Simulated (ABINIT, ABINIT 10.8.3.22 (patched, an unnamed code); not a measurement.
**Quasiparticle gap of KZnF3 (Pm-3m) in ABINIT**

Aim: the G0W0 gap of KZnF3 (Pm-3m) on LDA, step by step.

Main program and level: ABINIT 10.8.3.22 (patched build); LDA and many-body steps on it, plane waves.

Most raw output is cut from this account.

### 1. The structure

The structure is cubic, space group Pm-3m (No. 221). The conventional cell has a = 4.050 Å, b = 4.050 Å, c = 4.050 Å, α = 90.00°, β = 90.00°, γ = 90.00°. Nearest to K lie 12 F at 2.86 Å. Nearest to Zn lie 6 F at 2.03 Å. Nearest to F lie 2 Zn at 2.03 Å and 4 K at 2.86 Å. Farther neighbours and most contacts between anions are not listed.

The cell and positions come from the Crystallography Open Database and are kept as given unless a step says otherwise.

### 2. Ground state

This step: ABINIT 10.8.3.22 (patched build); DFT, LDA, plane waves, norm-conserving pseudopotentials.

The ground-state density comes first.

File run.abi:

```
acell 3*1.0 Angstrom
rprim 
  4.050000000000 0.000000000000 0.000000000000
  0.000000000000 4.050000000000 0.000000000000
  0.000000000000 0.000000000000 4.050000000000
ntypat 3
znucl 19 30 9
natom 5
typat 1 2 3 3 3
xred 
  0.000000000000 0.000000000000 0.000000000000
  0.500000000000 0.500000000000 0.500000000000
  0.500000000000 0.500000000000 0.000000000000
  0.000000000000 0.500000000000 0.500000000000
  0.500000000000 0.000000000000 0.500000000000
pp_dirpath "pseudos"
pseudos "K.upf, Zn.upf, F.upf"
ecut 36
ngkpt 6 6 6
nshiftk 1
shiftk 0 0 0
kptopt 1
chksymbreak 0
nband 31
occopt 1
tolvrs 1e-10
nstep 60
prtwf 0
optforces 0
optstress 0
indata_prefix "in"
outdata_prefix "out"
tmpdata_prefix "tmp"
```

Started as:

```
> abinit run.abi > log
```

Elapsed: 2.3 min, on 1 MPI rank of Arm Neoverse V1, shared host; peak memory 0.11 GiB.

Numbers from this step:

```yaml
total_energy: -8511.5131 eV
gap: 3.736 eV
k_of_the_valence_top: 0.5, 0.5, 0.5
k_of_the_conduction_bottom: 0, 0, 0
least_direct_gap: 5.433 eV
```

The gap is indirect, with the least direct gap 1.70 eV higher.

### 3. Bands along the symmetry lines

The cheap functional maps the bands first; the places of the edges decide which points the dearer methods must see.

File run.abi:

```
acell 3*1.0 Angstrom
rprim 
  4.050000000000 0.000000000000 0.000000000000
  0.000000000000 4.050000000000 0.000000000000
  0.000000000000 0.000000000000 4.050000000000
ntypat 3
znucl 19 30 9
natom 5
typat 1 2 3 3 3
xred 
  0.000000000000 0.000000000000 0.000000000000
  0.500000000000 0.500000000000 0.500000000000
  0.500000000000 0.500000000000 0.000000000000
  0.000000000000 0.500000000000 0.500000000000
  0.500000000000 0.000000000000 0.500000000000
pp_dirpath "pseudos"
pseudos "K.upf, Zn.upf, F.upf"
ecut 36
iscf -2
irdden 1
kptopt 0
nkpt 50
kpt 
  0.00000000 0.00000000 0.00000000
  0.00000000 0.06250000 0.00000000
  0.00000000 0.12500000 0.00000000
  0.00000000 0.18750000 0.00000000
  0.00000000 0.25000000 0.00000000
  0.00000000 0.31250000 0.00000000
  0.00000000 0.37500000 0.00000000
  0.00000000 0.43750000 0.00000000
  0.00000000 0.50000000 0.00000000
  0.06250000 0.50000000 0.00000000
  0.12500000 0.50000000 0.00000000
  0.18750000 0.50000000 0.00000000
  0.25000000 0.50000000 0.00000000
  0.31250000 0.50000000 0.00000000
  0.37500000 0.50000000 0.00000000
  0.43750000 0.50000000 0.00000000
  0.50000000 0.50000000 0.00000000
  0.43750000 0.43750000 0.00000000
  0.37500000 0.37500000 0.00000000
  0.31250000 0.31250000 0.00000000
  0.25000000 0.25000000 0.00000000
  0.18750000 0.18750000 0.00000000
  0.12500000 0.12500000 0.00000000
  0.06250000 0.06250000 0.00000000
  0.00000000 0.00000000 0.00000000
  0.06250000 0.06250000 0.06250000
  0.12500000 0.12500000 0.12500000
  0.18750000 0.18750000 0.18750000
  0.25000000 0.25000000 0.25000000
  0.31250000 0.31250000 0.31250000
  0.37500000 0.37500000 0.37500000
  0.43750000 0.43750000 0.43750000
  0.50000000 0.50000000 0.50000000
  0.43750000 0.50000000 0.43750000
  0.37500000 0.50000000 0.37500000
  0.31250000 0.50000000 0.31250000
  0.25000000 0.50000000 0.25000000
  0.18750000 0.50000000 0.18750000
  0.12500000 0.50000000 0.12500000
  0.06250000 0.50000000 0.06250000
  0.00000000 0.50000000 0.00000000
  0.50000000 0.50000000 0.50000000
  0.50000000 0.50000000 0.43750000
  0.50000000 0.50000000 0.37500000
  0.50000000 0.50000000 0.31250000
  0.50000000 0.50000000 0.25000000
  0.50000000 0.50000000 0.18750000
  0.50000000 0.50000000 0.12500000
  0.50000000 0.50000000 0.06250000
  0.50000000 0.50000000 0.00000000
istwfk *1
nband 32
nbdbuf 2
tolwfr 1e-08
nstep 40
prtwf 0
prtvol 0
indata_prefix "in"
outdata_prefix "out"
tmpdata_prefix "tmp"
```

Started as:

```
> abinit run.abi > log
```

Run time: 3.1 min. Hardware: 1 MPI rank; peak memory 0.17 GiB.

Numbers from this step:

* gap: 3.736 eV
* k of the valence top: 0.5, 0.5, 0.5
* k of the conduction bottom: 0, 0, 0
* least direct gap: 5.433 eV

The gap is 3.736 eV, as in the run before at this level.

The electronic bands at the labelled points (eV, zero at the top of the highest filled band):

| point | band 22 | band 23 | band 24 | band 25 | band 26 | band 27 | band 28 | band 29 |
| --- | --- | --- | --- | --- | --- | --- | --- | --- |
| Γ | -1.90 | -1.70 | -1.70 | -1.70 | 3.74 | 8.63 | 8.63 | 9.20 |
| halfway | -1.87 | -1.77 | -1.67 | -1.67 | 4.87 | 8.83 | 9.10 | 9.97 |
| X | -1.88 | -1.63 | -1.60 | -1.60 | 6.52 | 8.18 | 9.61 | 11.07 |
| halfway | -1.79 | -1.66 | -1.51 | -0.64 | 7.09 | 8.79 | 10.10 | 10.63 |
| M | -1.71 | -1.71 | -1.33 | 0.00 | 7.99 | 10.03 | 10.03 | 10.05 |
| halfway | -1.79 | -1.72 | -1.70 | -0.99 | 5.71 | 9.27 | 9.63 | 10.21 |
| Γ | -1.90 | -1.70 | -1.70 | -1.70 | 3.74 | 8.63 | 8.63 | 9.20 |
| halfway | -1.89 | -1.61 | -1.03 | -1.03 | 6.33 | 9.71 | 9.71 | 10.31 |
| R | -1.31 | -1.31 | 0.00 | 0.00 | 8.37 | 8.37 | 8.37 | 10.13 |
| halfway | -1.60 | -1.47 | -1.10 | -0.51 | 7.46 | 8.92 | 9.76 | 10.64 |
| X | -1.88 | -1.63 | -1.60 | -1.60 | 6.52 | 8.18 | 9.61 | 11.07 |
| jump to R | -1.31 | -1.31 | 0.00 | 0.00 | 8.37 | 8.37 | 8.37 | 10.13 |
| halfway | -1.56 | -1.32 | -0.95 | 0.00 | 8.15 | 9.02 | 9.02 | 10.76 |
| M | -1.71 | -1.71 | -1.33 | 0.00 | 7.99 | 10.03 | 10.03 | 10.05 |

### 4. Empty states on the mesh, 2×2×2 mesh, 144 bands

The sums over transitions need many empty states on a uniform mesh; this step solves for them.

File run.abi:

```
acell 3*1.0 Angstrom
rprim 
  4.050000000000 0.000000000000 0.000000000000
  0.000000000000 4.050000000000 0.000000000000
  0.000000000000 0.000000000000 4.050000000000
ntypat 3
znucl 19 30 9
natom 5
typat 1 2 3 3 3
xred 
  0.000000000000 0.000000000000 0.000000000000
  0.500000000000 0.500000000000 0.500000000000
  0.500000000000 0.500000000000 0.000000000000
  0.000000000000 0.500000000000 0.500000000000
  0.500000000000 0.000000000000 0.500000000000
pp_dirpath "pseudos"
pseudos "K.upf, Zn.upf, F.upf"
ecut 36
ngkpt 2 2 2
nshiftk 1
shiftk 0 0 0
kptopt 1
chksymbreak 0
iscf -2
irdden 1
istwfk *1
nband 144
nbdbuf 12
tolwfr 1e-09
nstep 60
prtvol 0
indata_prefix "in"
outdata_prefix "out"
tmpdata_prefix "tmp"
```

Started as:

```
> abinit run.abi > log
```

Elapsed: 89 s, on 1 MPI rank; peak memory 0.12 GiB.

Numbers from this step:

* gap: 3.736 eV
* k of the valence top: 0.5, 0.5, 0.5
* k of the conduction bottom: 0, 0, 0
* least direct gap: 5.433 eV
* k points computed: 4
* lowest point of the top converged band, above the valence top: 73.1358 eV

On this mesh the gap is 3.736 eV.

### 5. Screening, 2×2×2 mesh, 132 bands, screening to 176.9 eV

The RPA dielectric matrix is built and inverted for each q.

This step: RPA screening on LDA, plane waves, norm-conserving pseudopotentials.

run.abi, as its differences from that of step 4:

```diff
@@ -23,10 +23,11 @@
 chksymbreak 0
-iscf -2
-irdden 1
 istwfk *1
-nband 144
-nbdbuf 12
-tolwfr 1e-09
-nstep 60
-prtvol 0
+occopt 1
+irdwfk 1
+optdriver 3
+nband 132
+ecuteps 6.5
+inclvkb 2
+awtr 1
+symchi 1
 indata_prefix "in"
```

Started as:

```
> abinit run.abi > log
```

The job ended after 66 s (1 MPI rank; peak memory 0.35 GiB).

This step gave:

* ε∞ with local fields, on this mesh, along the program's q direction: 2.427
* the same without local fields: 2.583
* plasma frequency: 32.22 eV
* plane waves in the screening matrix: 365

Local fields lower ε∞ by 6 %. On a Γ-centred mesh this coarse the value itself is usually too large, while a short band sum pulls it down.

### 6. Self-energy, 2×2×2 mesh, 132 bands, screening to 176.9 eV

The self-energy is evaluated for the states that the input lists, and the levels follow from it, in one-shot runs by the linearised quasiparticle equation.

This step: G0W0 on LDA, plane waves, norm-conserving pseudopotentials.

run.abi, as its differences from that of step 5:

```diff
@@ -26,8 +26,17 @@
 irdwfk 1
-optdriver 3
+optdriver 4
 nband 132
+gwcalctyp 0
+ecutsigx 36
+symsigma 1
+nkptgw 2
+kptgw 
+  0.5000000000 0.5000000000 0.5000000000
+  0.0000000000 0.0000000000 0.0000000000
+bdgw 
+  24 28
+  23 28
 ecuteps 6.5
-inclvkb 2
-awtr 1
-symchi 1
+irdscr 1
+ppmodel 1
 indata_prefix "in"
```

Started as:

```
> abinit run.abi > log
```

Elapsed: 41 s, on 1 MPI rank; peak memory 0.37 GiB.

This step gave:

```
G0W0 gap on the points computed              : 7.451 eV
starting gap on the mesh                     : 3.736 eV
k of the valence top                         : 0.5, 0.5, 0.5
k of the conduction bottom                   : 0, 0, 0
Z at the valence top                         : 0.822
Z at the conduction bottom                   : 0.872
least direct G0W0 gap on the computed points : 9.162 eV
```

The gap on the mesh goes from 3.74 eV to 7.45 eV, a correction of +3.72 eV.

Limits: finite bands, cutoff and mesh; d shell near the gap, gap tends to lie low; coarse k mesh. v1 is the top filled band, c1 the lowest empty one. The levels before and after the correction (eV, zero at the valence-band top of each column):

|  | conduction bottom | valence top |
| --- | --- | --- |
| Kohn-Sham | 3.74 | 0.00 |
| G0W0 | 7.45 | 0.00 |

|  | level | energy (eV) |
| --- | --- | --- |
| Kohn-Sham | (0.5 0.5 0.5) v2-v1 | 0.000 |
| Kohn-Sham | (0.5 0.5 0.5) c1-c3 | 8.371 |
| Kohn-Sham | Γ v3-v1 | -1.697 |
| Kohn-Sham | Γ c1 | 3.736 |
| Kohn-Sham | Γ c2-c3 | 8.627 |
| G0W0 | (0.5 0.5 0.5) v2-v1 | 0.000 |
| G0W0 | (0.5 0.5 0.5) c1-c3 | 12.397 |
| G0W0 | Γ v3-v1 | -1.711 |
| G0W0 | Γ c1 | 7.451 |
| G0W0 | Γ c2-c3 | 12.644 |

### 7. Where the time went

Times are wall times on 1 MPI rank of Arm Neoverse V1, shared host, good to a factor of about two.

| step | time | share | memory (GiB) |
| --- | --- | --- | --- |
| ground state | 2.3 min | 27 % | 0.11 |
| bands along the symmetry lines | 3.1 min | 36 % | 0.17 |
| empty states on the mesh | 89 s | 17 % | 0.12 |
| screening | 66 s | 13 % | 0.35 |
| self-energy | 41 s | 8 % | 0.37 |

### 8. Summary of results

- LDA gap: 3.74 eV, indirect
- G0W0 gap on the mesh: 7.45 eV
- GW settings: 2×2×2 mesh, 132 bands, screening to 176.9 eV, Godby-Needs plasmon pole
- known limits: not at the basis limit; d shell near the gap, gap tends to lie low; coarse k mesh

G0W0 moves the gap on the mesh from 3.74 eV to 7.45 eV (+3.72 eV), with Z of 0.82 and 0.87 at the edges. Local fields lower the RPA ε∞ on this mesh from 2.58 to 2.43; a Γ-centred mesh this coarse tends to raise both, most where the direct gap is narrow, while a short band sum lowers them. Only 2 of the mesh's irreducible points were corrected, so a valley elsewhere could overtake. Bands and cutoff are finite, so the gap is not at the basis limit. The miss can reach some tenths of an eV and take either sign; the mesh is an error of its own. In the G0W0 run levels were corrected at 2 k points alone, so a gap called «on the mesh» is the least over those, and an edge elsewhere would be missed. The 2×2×2 mesh is coarse for this cell, which bears on the long-range parts of exchange and screening. This is the ideal cubic cell; many perovskites, halides above all, are cubic only on average, and local tilts or off-centring can widen the gap. A d shell, filled or nearly so, lies near the gap. One-shot GW converges very slowly in bands there, not always from below, and on a semilocal start the gap tends to come out low; starts rich in exact exchange can overshoot instead.

[Paths, hosts, dates, memory and timing lines, banners, echoed tables and standing remarks are left out of the program output.]

[Logs are printed without paths, hosts, clocks, repeated set-up lines and the standing remarks that a program may print on its own settings, such as how far it seeks lower states.]

[Runs of the session that timed out or met a known fault of the program may be left out.]

[Hosts, paths, dates, database ids (printed as entryN), source tags and the programs' standing remarks are cut or masked in the printed files.]

[G0W0 gaps are taken among the corrected bands and points alone; a level outside them can change the order at an edge.]

[Where the unnamed code stands beside ABINIT at settings called matched, ABINIT's density can come from a denser mesh and the files from another edition; pairs whose starting gaps differed by over 0.03 eV were left out, so agreement reads better than it is.]
